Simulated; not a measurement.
# Cl_Br in Na3BrO (Pm-3m), charge +1, part 2 of 2

Aim: the structure, spin and electronic states of Cl_Br in Na3BrO (Pm-3m) with charge +1. The model is a cell of 60 host atoms with 1 Br taken out and 1 Cl put in.

Plane-wave PAW DFT, PBEsol; relaxation and single points of a defect supercell at fixed charge in a uniform background.

So far: The starting structure; Relaxing the atoms, PBEsol.

## (3) Levels and charges at this geometry

Level of this step: plane-wave PAW DFT, PBEsol; single point of a charged defect supercell on the structure relaxed with PBEsol.

Defect states can disperse in a cell of this size, so the energy is taken again at a 2×2×2 shifted mesh, on the relaxed structure. This run also reports how far each state near the gap is spread, and the spin density at the nuclei.

The sampling is now a 2×2×2 shifted mesh.

Contents of qp1_M1.point/input.yaml:

```yaml
crystal:
  checkpoint: "../qp1_M1.relax.run"
  host: checkpoint
total_charge: 1
basis:
  ecutwfc: 420
  xc_grid: 2
hamiltonian:
  xc: pbesol
kpoints:
  mp_grid: { grid: [2, 2, 2], shift: [0.5, 0.5, 0.5] }
magnetization:
  spin_polarized: true
  initial_magnetization: 1
  spin_locking: { lock_magnetization: hard }
scf:
  occupations: { method: fermi_dirac, width: 0.01 }
  max_iter: 60
output:
  forces: true
  eigenvalues: true
  charged_corrections:
    epsilon: 3.26
    static_epsilon: 9.4
    defect_position: [0.666667, 0.666667, 0.5]
  eigenstates: { localisation: true }
  populations: true
  efg: {}
checkpoint:
  read: "../qp1_M1.relax.run"
  write: "../qp1_M1.point.run"
  compress: false
  write_wavefunctions: false
  write_every: 100000
```

Started as:

```console
$ dft run input.yaml --threads 4 --pin off --max-ram 7536MiB --backend cpu --events-out ev --progress --plain --runs-dir out
```

Numbers of over 12 decimals in the logs are rounded to 6 here.

Output:

```text
[...]
crystal.checkpoint: the structure is that of <dir>, a `relax` run, at its step 4: its result, under pbesol at a charge of 1 e; 60 atoms read, 0 with a starting moment; crystal.structure_sha256 for this input is
[...]
Crystal: 60 atoms, lattice volume = 1124.429 Å³
Basis set: ecut = 420 eV, 22007 PW (Γ), exchange–correlation on 144×180×128 points (8 copies of the dense FFT grid, shifted against one another)
Bands: 300, of which v1, the nominal top of the filled ones, is band 240 counted from 1 (239 counted from 0)
Symmetry: 1 space group operations
[...]
k-points: 4 of 8 (time reversal used)
[...]
Stability of the state it starts from, as read at its close in the collinear treatment: not read negative (Ritz values of 1 − χ₀K, real part plus size of imaginary part, from 1.2 to 8.6, by its mixing steps under no symmetry); [...]
Starting moments: Σ|m| = 1 μB on 60 of 60 sites; this step starts from the density that it was given
[...]
SCF iter   1: F=—  HF=-91079.639342 eV  |F-HF|=—  |Δ(HF+E_count)|=         —  Δρ=3.01e-3 (↑7.97e-5 ↓3.01e-3)  dr2=3.77e-2  dr2_m=2.37e-2  M=1.000 μB ∫|m|=1.101 μB  β_m=0.30  ethr=8.10e-6  ⟨swp⟩=5.5  Hψ=14131  notcnv=0
[...]
spin=Collinear: Kerker preconditioning applied to the charge; magnetization (m = ρ↑ − ρ↓) channel mixes plain (no charge-response kernel on spin).
SCF iter   2: F=—  HF=-91079.640570 eV  |F-HF|=—  |Δ(HF+E_count)|=   1.23e-3  Δρ=2.23e-3 (↑1.76e-4 ↓2.23e-3)  dr2=1.89e-2  dr2_m=1.36e-2  M=1.000 μB ∫|m|=1.100 μB  β_m=0.65  ethr=7.87e-6  ⟨swp⟩=1.5  Hψ=2919  notcnv=0
[...]
SCF iter  27: F=-91079.642889 eV  HF=-91079.642889 eV  |F-HF|=2.52e-9  |Δ(HF+E_count)|=  8.29e-10  Δρ=2.76e-7 (↑8.83e-8 ↓2.76e-7)  dr2=2.81e-9  dr2_m=1.26e-10  M=1.000 μB ∫|m|=1.101 μB  ethr=2.53e-12  ⟨swp⟩=2.0  Hψ=3143  notcnv=0
SCF 1 converged in 27 iterations: F = -91079.642889 eV  dr2 = 2.81e-9
[...]
SCF converged after 27 iterations
[...]
Magnetization: 1.0000 μB (240.0000 up, 239.0000 down)
Absolute magnetization: 1.1026 μB (∫|ρ↑−ρ↓|, with the PAW one-centre terms)
[...]
Per-site moments (μB) at R_I (Å): [(0.000181572, 0.937189), (0.000173595, 0.937469), (0.000179184, 0.937428), [... 57 left out ...]
Free energy (F): -91079.642889 eV
[...]
Internal energy: -91079.630793 eV  (E = F + TS)
E sigma→0 (E₀):  -91079.636841 eV
Entropy (-TS):   -0.012096 eV (-0.202 meV/atom)
Fermi energy:    3.330855 (↑ 4.650479, ↓ 3.330855) eV
[...]
--- Forces (eV/Å), atoms counted from 1 ---
  atom   1  Na     0.00524211     0.00043200    -0.00222224
  atom   2  Na    -0.00599907    -0.00456603     0.00135258
  [... 21 atoms left out ...]
  atom  24  Na    -0.00043232    -0.00222117    -0.00381605
  [... 7 atoms left out ...]
  atom  32  Na    -0.00297960     0.00074527     0.00267606
  atom  33  Na     0.00605487     0.00012833    -0.00054806
  [... 2 atoms left out ...]
  atom  36  Na     0.00181309     0.00187963     0.00009860
  [... 10 atoms left out ...]
  atom  47  Na    -0.00156495     0.00277483    -0.00252535
  atom  48  Na     0.00147930     0.00027150    -0.00104092
  [... 2 atoms left out ...]
  atom  51  Na    -0.00083698    -0.00001470    -0.00318087
  atom  52  Na     0.00136031    -0.00414662     0.00254181
  atom  53  Na     0.00076663     0.00166576     0.00251125
  [... 3 atoms left out ...]
  atom  57  Cl    -0.00627561    -0.00315248     0.00491589
  [... 3 atoms left out ...]
  max |Σ_I F_I| component: 1.16e-4 eV/Å
--- PAW observables at the nuclei: V_zz in 10²¹ V/m², potentials from the cell's mean, atoms counted from 1 ---
  [... 46 lines on atoms farther from the defect left out ...]
  atom  24  Na V_zz =    -3.955412   η = 0.0122   by run symmetry: allowed
            electrostatic potential = -976.454025 V   contact ρ = 5876.856204 e/Å³   contact ρ_s (e/Å³): all electrons -0.021577, valence -0.020192
  [... 14 lines on atoms farther from the defect left out ...]
  atom  32  Na V_zz =    -3.922914   η = 0.0114   by run symmetry: allowed
[...]
atom  33  Na V_zz =    -3.921921   η = 0.0092   by run symmetry: allowed
[...]
atom  36  Na V_zz =    -3.884717   η = 0.0091   by run symmetry: allowed
[...]
atom  47  Na V_zz =    -3.932449   η = 0.0148   by run symmetry: allowed
[...]
atom  48  Na V_zz =    -3.922046   η = 0.0127   by run symmetry: allowed
[...]
atom  51  Na V_zz =    -3.888064   η = 0.0129   by run symmetry: allowed
[...]
atom  52  Na V_zz =    -3.938015   η = 0.0103   by run symmetry: allowed
[...]
atom  53  Na V_zz =    -3.949688   η = 0.0152   by run symmetry: allowed
[...]
atom  57  Cl V_zz =    +0.022506   η = 0.9619   by run symmetry: allowed
[...]
--- Charged-cell corrections in eV (Makov–Payne, q = +1.000 e, ε = 3.260 of the electrons, 9.400 with the ions) ---
[...]
E_corr1          = +0.589695  (monopole, q²α_M/2εL)
  F Makov-Payne    = n/a  (the rows are of the electrons' constant alone; dft place-levels tells what screens the charge)
[...]
--- Band table (eV; the first three rows and the last of 8) ---
[...]
[... further k-points left out ...]
--- Löwdin populations: 60 sites ---
  site symbol       q [e]    m [muB]
     0     Na      8.3290    -0.0022
     1     Na      8.3290    -0.0021
  [... 21 atoms left out ...]
    23     Na      8.3225    -0.0018
  [... 7 atoms left out ...]
    31     Na      8.3226    -0.0021
    32     Na      8.3226    -0.0021
  [... 2 atoms left out ...]
    35     Na      8.3225    -0.0025
  [... 10 atoms left out ...]
    46     Na      8.3226    -0.0021
    47     Na      8.3226    -0.0021
  [... 2 atoms left out ...]
    50     Na      8.3226    -0.0025
    51     Na      8.3227    -0.0019
    52     Na      8.3225    -0.0019
  [... 3 atoms left out ...]
    56     Cl      7.6141     0.0011
  [... 3 atoms left out ...]
  spilling = 0.004208 (of n_electrons = 479.000000)
```

Elapsed: 6.5 min, on 4 threads of Arm Neoverse V1, shared host; peak memory 6.2 GiB; 25 min of CPU time.

Under PBEsol at a 2×2×2 shifted mesh the largest force component on this structure is 0.01 eV/Å.

States next to the filling edge at the first k-point, on the run's own zero (eigenstates.tsv). The participation number counts the atoms that a state is spread over, of 60; bands count from 0.

```
spin  band  energy (eV)  occupation  participation  largest share on  share
down   234        3.249        1.00           14.4               O43   0.10
down   235        3.253        1.00           16.7               O59   0.09
down   236        3.257        1.00           16.8               O60   0.09
down   237        3.267        1.00           17.1               O30   0.08
down   238        3.319        0.77           17.0               O14   0.08
down   239        3.324        0.66           16.8               O44   0.08
down   240        6.272        0.00           58.4              Cl57   0.02
down   241        6.821        0.00           58.2              Cl57   0.02
down   242        7.240        0.00           57.4              Br56   0.02
down   243        7.510        0.00           55.2              Na39   0.02
down   244        7.911        0.00           55.9              Br10   0.02
  up   234        3.154        1.00           15.3               O59   0.10
  up   235        3.160        1.00           13.2               O30   0.15
  up   236        3.162        1.00           16.7               O59   0.08
  up   237        3.178        1.00           16.8               O45   0.09
  up   238        3.225        1.00           16.9               O58   0.07
  up   239        3.229        1.00           17.1               O60   0.07
  up   240        6.261        0.00           58.2              Cl57   0.02
  up   241        6.810        0.00           58.0              Cl57   0.02
  up   242        7.229        0.00           57.3              Br56   0.02
  up   243        7.498        0.00           55.1               Na9   0.02
  up   244        7.901        0.00           55.7              Br10   0.02
```

Löwdin populations of the atoms near the centre, and their excess over far atoms of the same element, which can also hold differences between inequivalent host sites (the log counts sites from 0):

```
atom  distance from the centre (Å)  electrons  excess
Cl57                          0.01      7.614       -
Na24                          3.18      8.323  -0.006
Na33                          3.18      8.323  -0.006
Na36                          3.18      8.322  -0.007
Na32                          3.18      8.323  -0.006
Na48                          3.18      8.323  -0.006
Na47                          3.19      8.323  -0.006
Na52                          3.19      8.323  -0.006
```

The largest moments in the atoms' spheres: O14 0.08, O13 0.08, O29 0.08, O28 0.08, O43 0.07, O44 0.07 μB.

Isotropic hyperfine couplings from the contact spin densities (Fermi contact term with core polarisation, no dipolar part), the largest:

```
atom  isotope  distance from the centre (Å)  contact spin density (e/Å³)  A (MHz)
Br26     79Br                          4.54                      -0.0670    -11.2
Br25     79Br                          4.55                      -0.0669    -11.1
Br10     79Br                          6.42                      -0.0662    -11.0
Br11     79Br                          6.41                      -0.0661    -11.0
Br56     79Br                          4.55                      -0.0657    -10.9
Br55     79Br                          4.54                      -0.0655    -10.9
Br27     79Br                          6.42                      -0.0654    -10.9
Br42     79Br                          4.54                      -0.0648    -10.8
Br41     79Br                          6.42                      -0.0638    -10.6
Br40     79Br                          6.42                      -0.0636    -10.6
```

From the caveats of place-levels on the PBEsol run of this state at a 2×2×2 shifted mesh, each cut to its opening words:

- charge +1 (1 μB): it parts from the run at its places by a charge that spreads by about 4.4 Å along one vector (1.6 Å or more is wide), by its potential at epsilon 3.26, taken [...]
- charge +1 (1 μB): a band-filling correction moves a carrier to the host's band edge, which changes its energy by -0.210 eV

## (4) Summary of results

| Property | Result |
| --- | --- |
| charge | +1 |
| total moment | 1.00 μB, locked in the input |
| energy gained in the first finished relaxation of this state as set up | 0.26 eV, from the randomly displaced start |
| largest displacement from the ideal sites | 0.03 Å |
| neighbours of Cl57 | Na 3.17, Na 3.17, Na 3.18, Na 3.18, Na 3.18, Na 3.19, Na 3.19, Na 3.19, Na 3.20, Na 3.20, Na 3.20, Na 3.21 Å |
| move of Cl57 off its site | 0.01 Å |
| states at the filling edge | filled in part |
| largest moment in an atom's sphere | 0.08 μB on O14; 8 others come within a tenth of that |

At charge +1 the cell relaxes by 0.26 eV from its start (a figure that depends in part on that start) in its first finished relaxation; after the last one (PBEsol) atoms stand up to 0.03 Å from the ideal sites. place-levels (PBEsol) holds charge +1 at 1 μB, and puts (+1/0) at 0.00 eV (with band filling) above the valence top, with a gap of 1.94 eV. The energy fell by 0.258 eV from the randomly displaced start; against the sites as typed, Na48 ends farthest off, by 0.03 Å, once the mean shift is taken out. Against a neutral run at the same places, place-levels reads the difference in charge as wide (4.39 Å where it is widest against the cell, wide from 1.57 Å); the carrier so read can be that of either run. Under PBEsol at a 2×2×2 shifted mesh, some levels at the filling edge are filled in part, under a smearing of 0.01 eV. Under PBEsol at a 2×2×2 shifted mesh, the place-levels run that reads this state adds a band-filling term of -0.21 eV, which it does where it finds carriers beyond a band edge of the host. Under PBEsol the spin or a carrier reads as spread out; as far as it is, those hyperfine couplings shrink as the cell grows and aren't those of a centre alone. Keep in mind: PBEsol makes the gap too small and tends to spread out bound carriers.

[Logs are printed without paths, hosts, clocks, repeated set-up lines and the standing remarks that a program may print on its own settings, such as how far it seeks lower states.]

[Hosts, paths, dates, database ids (printed as entryN), source tags and the programs' standing remarks are cut or masked in the printed files.]

[A defect's name tells the site on which it was built; relaxed atoms can leave that site.]

[For some hosts the program warned that the k-mesh of the response run may be too coarse for force constants and the static dielectric constant; such warnings are not shown here.]
